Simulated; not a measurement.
# AlN (P6_3mc): Sb_N-Si_Al, q = +1, part 2 of 2

One charge state (+1) of a complex in AlN (P6_3mc), run in a cell of 72 host atoms with 1 N and 1 Al taken out and 1 Sb and 1 Si put in.

Plane-wave PAW DFT, r2SCAN; relaxation and single points of a defect supercell at fixed charge in a uniform background.

So far: The structure; Geometry, r2SCAN.

## Step 3: Single point

Level of this step: plane-wave PAW DFT, r2SCAN; single point of a charged defect supercell on the structure relaxed with r2SCAN; PAW set soft_1.

Defect states can disperse in a cell of this size, so the energy is taken again at a 2×2×2 shifted mesh, on the relaxed structure. This run also reports how far each state near the gap is spread.

The sampling is now a 2×2×2 shifted mesh.

File qp1.point/input.yaml:

```yaml
crystal:
  checkpoint: "../qp1.relax.run"
  host: checkpoint
total_charge: 1
basis:
  ecutwfc: 500
  xc_grid: 2
hamiltonian:
  xc: r2scan
  pseudopotentials: { kind: paw, paw: { folder: soft_1 } }
kpoints:
  mp_grid: { grid: [2, 2, 2], shift: [0.5, 0.5, 0.5] }
scf:
  occupations: { method: fermi_dirac, width: 0.01 }
  max_iter: 80
output:
  forces: true
  eigenvalues: true
  charged_corrections:
    epsilon: [4.49, 4.49, 4.72]
    static_epsilon: [8.15, 8.15, 9.65]
    defect_position: [0.666667, 0.5, 0.47]
  eigenstates: { localisation: true }
  populations: true
  band_densities: [{ bands: [v1, v1] }, { bands: [c1, c1] }]
  write_density: true
  write_potential: true
  volumetric_format: npy
  elf: true
checkpoint:
  read: "../qp1.relax.run"
  write: "../qp1.point.run"
  compress: false
  write_wavefunctions: false
  write_every: 100000
```

The run is started by

```
$ dft run input.yaml --threads 4 --pin off --max-ram 7536MiB --backend cpu --events-out ev --progress --plain --runs-dir out
```

Numbers of over 12 decimals in the logs are rounded to 6 here.

Log:

```text
[...]
crystal.checkpoint: the structure is that of <dir>, a `relax` run, at its step 9: its result, under r2scan at a charge of 1 e; 72 atoms read, 0 with a starting moment; crystal.structure_sha256 for this input is
[...]
Crystal: 72 atoms, lattice volume = 748.907 Å³
Basis set: ecut = 500 eV, 18913 PW (Γ), exchange–correlation on 144×144×150 points (8 copies of the dense FFT grid, shifted against one another)
Bands: 221, of which v1, the nominal top of the filled ones, is band 149 counted from 1 (148 counted from 0)
Symmetry: 1 space group operations
[...]
k-points: 4 of 8 (time reversal used)
[...]
SCF iter   6: F=-39637.963147 eV  HF=-39637.963147 eV  |F-HF|=1.30e-8  |Δ(HF+E_count)|=   2.95e-7  Δρ=3.08e-6  dr2=5.24e-8  dr2_τ=5.29e-9  ethr=3.36e-11  ⟨swp⟩=13.2  Hψ=6650  notcnv=0
SCF 1 converged in 6 iterations: F = -39637.963147 eV  dr2 = 5.24e-8
[...]
SCF converged after 6 iterations
Free energy (F): -39637.963147 eV
[...]
Internal energy: -39637.963147 eV  (E = F + TS)
E sigma→0 (E₀):  -39637.963147 eV
Fermi energy:    10.667754 eV
[...]
--- Forces (eV/Å), atoms counted from 1 ---
  atom   1  Al     0.02535981    -0.02631635    -0.02352236
  atom   2  Al    -0.03408449     0.01736795    -0.02296079
  [... 23 atoms left out ...]
  atom  26  Al    -0.02578349     0.03705896    -0.03823383
  [... 6 atoms left out ...]
  atom  33  Al     0.03475307    -0.01671423    -0.00020502
  atom  34  Al    -0.01787443     0.00990072    -0.04641330
  atom  35  Sb     0.04326785     0.03957002     0.01095539
  [... 1 atom left out ...]
  atom  37  Al     0.02553958    -0.02593070    -0.01577980
  [... 20 atoms left out ...]
  atom  58  Si    -0.04074947     0.00891078    -0.03340678
  atom  59  N      0.00310607    -0.00653165     0.03241109
  atom  60  N     -0.05048626     0.01739579    -0.00308370
  [... 3 atoms left out ...]
  atom  64  N     -0.04365419     0.00429535    -0.00989386
  [... 2 atoms left out ...]
  atom  67  N      0.14254635    -0.05624105     0.09251410
  [... 5 atoms left out ...]
  max |Σ_I F_I| component: 1.12e-2 eV/Å
[...]
F Makov-Payne    = n/a  (the rows are of the electrons' constant alone; dft place-levels tells what screens the charge)
[...]
--- Band table (eV) ---
[...]
[... further k-points left out ...]
--- Löwdin populations: 72 sites ---
  site symbol       q [e]
     0     Al      1.8471
     1     Al      1.8401
  [... 23 atoms left out ...]
    25     Al      2.0655
  [... 6 atoms left out ...]
    32     Al      2.0239
    33     Al      2.0673
    34     Sb     15.0925
  [... 1 atom left out ...]
    36     Al      1.8512
  [... 20 atoms left out ...]
    57     Si      2.9075
    58      N      5.9902
    59      N      6.0787
  [... 3 atoms left out ...]
    63      N      5.9905
  [... 2 atoms left out ...]
    66      N      5.9905
  [... 5 atoms left out ...]
  spilling = 0.008396 (of n_electrons = 298.000000)
--- Band densities, each state counted as filled ---
  window                                       electrons  max residual (eV)  cut levels
  bands: [v1, v1]                               2.000000             2.4e-9           0
  bands: [c1, c1]                               2.000000             8.6e-5           0
```

Wall time 96 s (4 threads of Arm Neoverse V1, shared host); peak memory 4.1 GiB; 6 min of CPU time.

Under r2SCAN at a 2×2×2 shifted mesh the largest force component on this structure is 0.14 eV/Å, so it isn't at rest in these settings.

From eigenstates.tsv, first k-point; energies on the run's zero. The participation number counts the atoms that a state is spread over, of 72; bands count from 0.

```
spin  band  energy (eV)  occupation  participation  largest share on  share
both   143        6.882        2.00           33.5               N44   0.08
both   144        6.955        2.00           34.8               N15   0.06
both   145        7.007        2.00           37.7               N51   0.05
both   146        7.983        2.00            8.4              Sb35   0.28
both   147        8.655        2.00            7.3              Sb35   0.32
both   148        8.760        2.00            6.4              Sb35   0.35
both   149       12.627        0.00           26.8              Si58   0.12
both   150       12.980        0.00           33.8              Al34   0.10
both   151       13.080        0.00           32.7              Al26   0.11
both   152       13.238        0.00           54.0              Al34   0.05
both   153       13.357        0.00           63.7              Al29   0.03
```

Under r2SCAN at the first k-point of a 2×2×2 shifted mesh, the highest filled state is spread over 6 of 72 atoms, and the lowest empty one, 3.87 eV above it, is spread over 27 of 72 atoms.

Valence electrons by atom (Löwdin), nearest atoms first, with the excess over far atoms of the same element, which can also hold differences between inequivalent host sites (the log counts sites from 0):

```
atom  distance from the centre (Å)  electrons  excess
Sb35                          1.05     15.092       -
Si58                          1.24      2.907       -
 N67                          2.37      5.991  -0.075
 N59                          2.37      5.990  -0.075
 N64                          2.41      5.990  -0.075
Al34                          2.76      2.067   0.214
Al26                          2.78      2.065   0.212
Al37                          2.88      1.851  -0.002
```

Smooth density of the highest filled band in the ab plane at fractional z = 0.470, through the centre, with atoms of Al and N and Si within 0.45 Å of it.

Ten steps, logarithmic in the rise over the least value, from '_' (0.00 Å⁻³) to '@' (0.19 Å⁻³), each cell a mean:
```
__..--==--..__________::==++++==--::..______________
..........____________..--========::..____________..
--::__________________..::++****++::____________::--
==::__________________..==**%%##--....________::++++
--..__________________::==**##**++--::....::::--**++
..________..__________..::++%%%%++::____..==**==--::
______________________..==##%%**--....__..++**==____
____________________..--++++==----==--::..--==::____
__________________..::::::==++******++--....::..____
________________......::**##%%%%%%##**==..__________
::..____....__..::..::**%%@@@@@@%%**++--..__....__..
--::..::----..----..++%%@@@@%%##++==----::..----::--
--::::==++==++++::--**%%%%##**--..==++==..--++==++==
::::--==++--**==..--++**++==++++****++--..==++--==--
....::--::--==::__::====++**##%%%%##++::..--::......
__......__::..____::==**%%@@@@@@##++--____..________
__________________--**%%@@@@@@##++--________________
__________________--**%%@@%%##==::....______________
__________..::::..::++****++--====--::______________
__________--++++--..::::::==####**--..______________
________..==##**==....::++##@@%%==..________......__
____..::========::::::--++******==::..____......____
__..::++**++............::**%%##==::..______..______
__..--++++--__________..==####++--::________________
```
Columns run along a (9.3 Å), rows up along b (9.3 Å). Atoms in or near the plane, at fractional coordinates: Al at (0.11, 0.22), N at (0.21, 0.10), Al at (0.11, 0.56), N at (0.21, 0.45), Al at (0.11, 0.89), N at (0.22, 0.78), N at (0.56, 0.10), Al at (0.45, 0.89), N at (0.56, 0.78), Al at (0.78, 0.22), N at (0.89, 0.11), Si at (0.81, 0.57), N at (0.89, 0.45), Al at (0.78, 0.89) and more.

Smooth density of the lowest empty band in the ab plane at fractional z = 0.470, through the centre, with atoms of Al and N and Si within 0.45 Å of it.

Values in units of 1e-2 Å⁻³, 13 rows by 16 columns, each cell a mean:
```
0.1 0.1 0.1 0.4 1.0 1.2 0.9 0.2 0.0 0.0 0.1 0.1 0.1 0.3 0.4 0.1
0.4 0.1 0.2 0.6 0.4 0.4 0.3 0.1 0.1 0.2 0.1 0.2 0.4 0.6 0.3 0.5
0.5 0.7 0.6 3.3 2.1 0.5 0.6 0.2 0.9 1.3 0.2 0.3 0.5 0.6 4.3 2.5
2.8 1.2 0.7 2.1 0.5 0.9 1.1 0.3 1.1 0.7 0.1 0.1 0.2 2.7 4.3 1.7
3.2 1.1 0.3 0.5 0.9 1.5 0.9 0.1 0.1 0.0 0.0 0.1 0.5 0.6 2.7 4.9
0.6 0.2 0.1 0.2 0.4 0.4 0.1 0.1 0.0 0.0 0.0 0.1 0.4 0.4 1.6 1.2
0.4 0.1 0.3 1.5 1.1 0.2 0.1 0.0 0.0 0.1 0.1 0.1 0.5 1.9 6.2 2.6
0.1 0.1 0.4 1.0 0.4 0.1 0.0 0.0 0.1 0.1 0.0 0.1 0.3 1.5 2.1 0.5
0.1 0.1 0.1 0.1 0.0 0.0 0.1 0.1 0.1 0.0 0.1 0.2 0.3 0.4 0.3 0.2
0.2 0.1 0.2 0.2 0.0 0.1 0.1 0.1 0.1 0.1 0.1 0.4 0.6 0.5 0.4 0.2
0.1 0.1 0.2 0.2 0.5 0.2 0.1 0.1 0.5 0.8 0.1 0.2 0.2 0.2 0.5 0.3
0.1 0.1 0.2 2.1 1.3 0.4 0.6 0.2 1.7 1.4 0.1 0.1 0.1 0.6 0.8 0.3
0.1 0.1 0.5 0.7 0.6 1.7 1.4 0.3 0.3 0.2 0.0 0.1 0.2 0.3 0.4 0.2
```
Columns run along a (9.3 Å), rows up along b (9.3 Å). Atoms in or near the plane, at fractional coordinates: Al at (0.11, 0.22), N at (0.21, 0.10), Al at (0.11, 0.56), N at (0.21, 0.45), Al at (0.11, 0.89), N at (0.22, 0.78), N at (0.56, 0.10), Al at (0.45, 0.89), N at (0.56, 0.78), Al at (0.78, 0.22), N at (0.89, 0.11), Si at (0.81, 0.57), N at (0.89, 0.45), Al at (0.78, 0.89) and more.

Valence density in the ab plane at fractional z = 0.470, through the centre, with atoms of Al and N and Si within 0.45 Å of it. It is the smooth field of the valence electrons, not physical close to the nuclei.

Values in e/Å³, 13 rows by 16 columns, each cell a mean:
```
0.1 0.2 0.3 0.2 0.2 0.2 0.2 0.2 0.3 0.2 0.2 0.2 0.2 0.2 0.2 0.1
0.4 0.1 0.2 0.6 0.9 0.5 0.2 0.1 0.5 1.0 0.7 0.3 0.1 0.3 0.6 0.7
0.4 0.2 0.9 2.5 2.2 0.6 0.2 0.6 2.2 2.6 0.9 0.2 0.3 1.2 2.8 1.8
0.2 0.3 1.1 1.9 0.8 0.2 0.2 0.8 1.7 1.0 0.2 0.1 0.4 1.7 2.0 0.6
0.1 0.2 0.4 0.3 0.2 0.1 0.2 0.3 0.4 0.2 0.1 0.2 0.4 0.6 0.5 0.2
0.3 0.1 0.1 0.4 0.5 0.4 0.1 0.2 0.4 0.5 0.5 0.5 0.4 0.3 0.6 0.6
0.5 0.2 0.8 2.1 1.7 0.5 0.3 0.6 2.1 3.1 1.0 0.6 0.4 1.2 2.5 1.8
0.2 0.3 1.5 2.5 1.0 0.2 0.3 1.1 4.2 2.8 0.5 0.2 0.4 1.7 2.3 0.8
0.1 0.3 0.6 0.5 0.2 0.1 0.3 0.7 0.9 0.4 0.1 0.1 0.3 0.6 0.4 0.1
0.2 0.1 0.1 0.2 0.2 0.2 0.3 0.4 0.3 0.2 0.2 0.2 0.1 0.1 0.2 0.2
0.4 0.1 0.3 1.0 1.1 0.5 0.2 0.2 0.7 1.3 0.8 0.3 0.1 0.6 1.4 1.2
0.3 0.3 1.3 2.8 1.7 0.4 0.2 0.7 2.3 2.5 0.8 0.2 0.4 1.8 2.9 1.2
0.1 0.3 1.2 1.3 0.5 0.2 0.2 0.7 1.4 0.8 0.2 0.1 0.4 1.1 0.9 0.2
```
Columns run along a (9.3 Å), rows up along b (9.3 Å). Atoms in or near the plane, at fractional coordinates: Al at (0.11, 0.22), N at (0.21, 0.10), Al at (0.11, 0.56), N at (0.21, 0.45), Al at (0.11, 0.89), N at (0.22, 0.78), N at (0.56, 0.10), Al at (0.45, 0.89), N at (0.56, 0.78), Al at (0.78, 0.22), N at (0.89, 0.11), Si at (0.81, 0.57), N at (0.89, 0.45), Al at (0.78, 0.89) and more.

From the caveats of place-levels on the r2SCAN run of this state at a 2×2×2 shifted mesh, each cut to its opening words:

- charge +1: it parts from the run at its places by a charge that spreads by about 2.2 Å along one vector (1.4 Å or more is wide), by its potential at epsilon [4.49, 4.49, [...]
- charge +1: its displacements don't fall off away from the defect: farther atoms stand 0.033 Å off the host's places

## Step 4: Summary of results

```
charge                                                                 : +1
total moment                                                           : none, the run has no spin polarisation
energy gained in the first finished relaxation of this state as set up : 16.62 eV, from the randomly displaced start
largest displacement from the ideal sites                              : 0.67 Å
atoms nearest to the centre                                            : Sb 1.05, Si 1.24, N 2.37, N 2.37, N 2.41, Al 2.76, Al 2.78 Å
highest filled state at the first k-point                              : spread over 6 of 72 atoms
lowest empty state at the first k-point                                : 3.87 eV above it, spread over 27 of 72 atoms
```

What this shows: At charge +1 the cell relaxes by 16.62 eV from its start (a figure that depends in part on that start) in its first finished relaxation; after the last one (r2SCAN) atoms stand up to 0.67 Å from the ideal sites; at the first k-point the highest filled state is spread over 6 of 72 atoms and the lowest empty one lies 3.87 eV above it. place-levels (r2SCAN) holds charge +1 at 0 μB, and puts (+2/+1) at 0.84 eV and (+1/0) at 3.84 eV above the valence top, with a gap of 4.88 eV. The energy fell by 16.623 eV from the randomly displaced start; against the sites as typed, Al33 ends farthest off, by 0.67 Å, once the mean shift is taken out. Against a neutral run at the same places, place-levels reads the difference in charge as wide (2.16 Å where it is widest against the cell, wide from 1.40 Å); the carrier so read can be that of either run. What this leaves open: r2SCAN makes the gap too small and tends to spread out bound carriers; spin–orbit coupling, which can matter with heavy atoms, is left out; force components of up to 0.14 eV/Å remain in a run at the final settings.

[Logs are printed without paths, hosts, clocks, repeated set-up lines and the standing remarks that a program may print on its own settings, such as how far it seeks lower states.]

[Hosts, paths, dates, database ids (printed as entryN), source tags and the programs' standing remarks are cut or masked in the printed files.]

[A defect's name tells the site on which it was built; relaxed atoms can leave that site.]

[For some hosts the program warned that the k-mesh of the response run may be too coarse for force constants and the static dielectric constant; such warnings are not shown here.]
